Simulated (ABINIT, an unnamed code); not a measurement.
System: TiO2 (Rutile), space group P4_2/mnm.

The structure is tetragonal, space group P4_2/mnm (No. 136). The conventional cell has a = 4.545 Å, b = 4.545 Å, c = 2.918 Å, α = 90.00°, β = 90.00°, γ = 90.00°. Nearest to Ti lie 6 O at 1.93 to 1.95 Å. O has 3 Ti at 1.93 to 1.95 Å nearest. Farther neighbours and most contacts between anions are not listed.

```
Ti O
1.0
     4.54478    0.00000    0.00000
     0.00000    4.54478    0.00000
     0.00000    0.00000    2.91764
Ti O
2 4
Direct
  0.00000 0.00000 0.00000
  0.50000 0.50000 0.50000
  0.30400 0.30400 0.00000
  0.19600 0.80400 0.50000
  0.69600 0.69600 0.00000
  0.80400 0.19600 0.50000
```

Method: DFT LDA, scalar-relativistic, plane waves, PseudoDojo norm-conserving pseudopotentials (ABINIT 10.8.3). Run with cutoff 38 Ha, 4×4×8 k-mesh, nonlocal form spherical harmonics, fixed occupations, acoustic sum rule “1”, chneut 1.

Give the high-frequency dielectric tensor at this level of theory.

With one main axis (tetragonal system), two principal values must be equal and the third, along that axis, is free. The principal values of the high-frequency dielectric tensor are 7.42, 7.42 and 8.68.

High-frequency dielectric tensor:

```
7.42 0.00 0.00
0.00 7.42 0.00
0.00 0.00 8.68
```

Wall times in the study that this comes from, which may hold more runs than are used here (ABINIT, LDA, TiO2, 6 atoms, k-mesh 4×4×8, cutoff 38 Ha), on shared hosts:

| run | hardware | wall time |
| --- | --- | --- |
| single point | 4 MPI ranks of Intel Xeon 6975P-C (Granite Rapids) | 27 s |
| zone-centre linear response | 4 MPI ranks of Intel Xeon 6975P-C (Granite Rapids) | 12 min |
| zone-centre analysis | 1 thread of Intel Xeon 6975P-C (Granite Rapids) | 0.67 s |

Each time is that of one step. Some steps read the files of earlier runs, which need not all be listed here.

[Host names and launcher messages were left out of these logs when they were recorded.]

[Logs are printed without paths, hosts, clocks, repeated set-up lines and the standing remarks that a program may print on its own settings, such as how far it seeks lower states.]

[Hosts, paths, dates, database ids (printed as entryN), source tags and the programs' standing remarks are cut or masked in the printed files.]
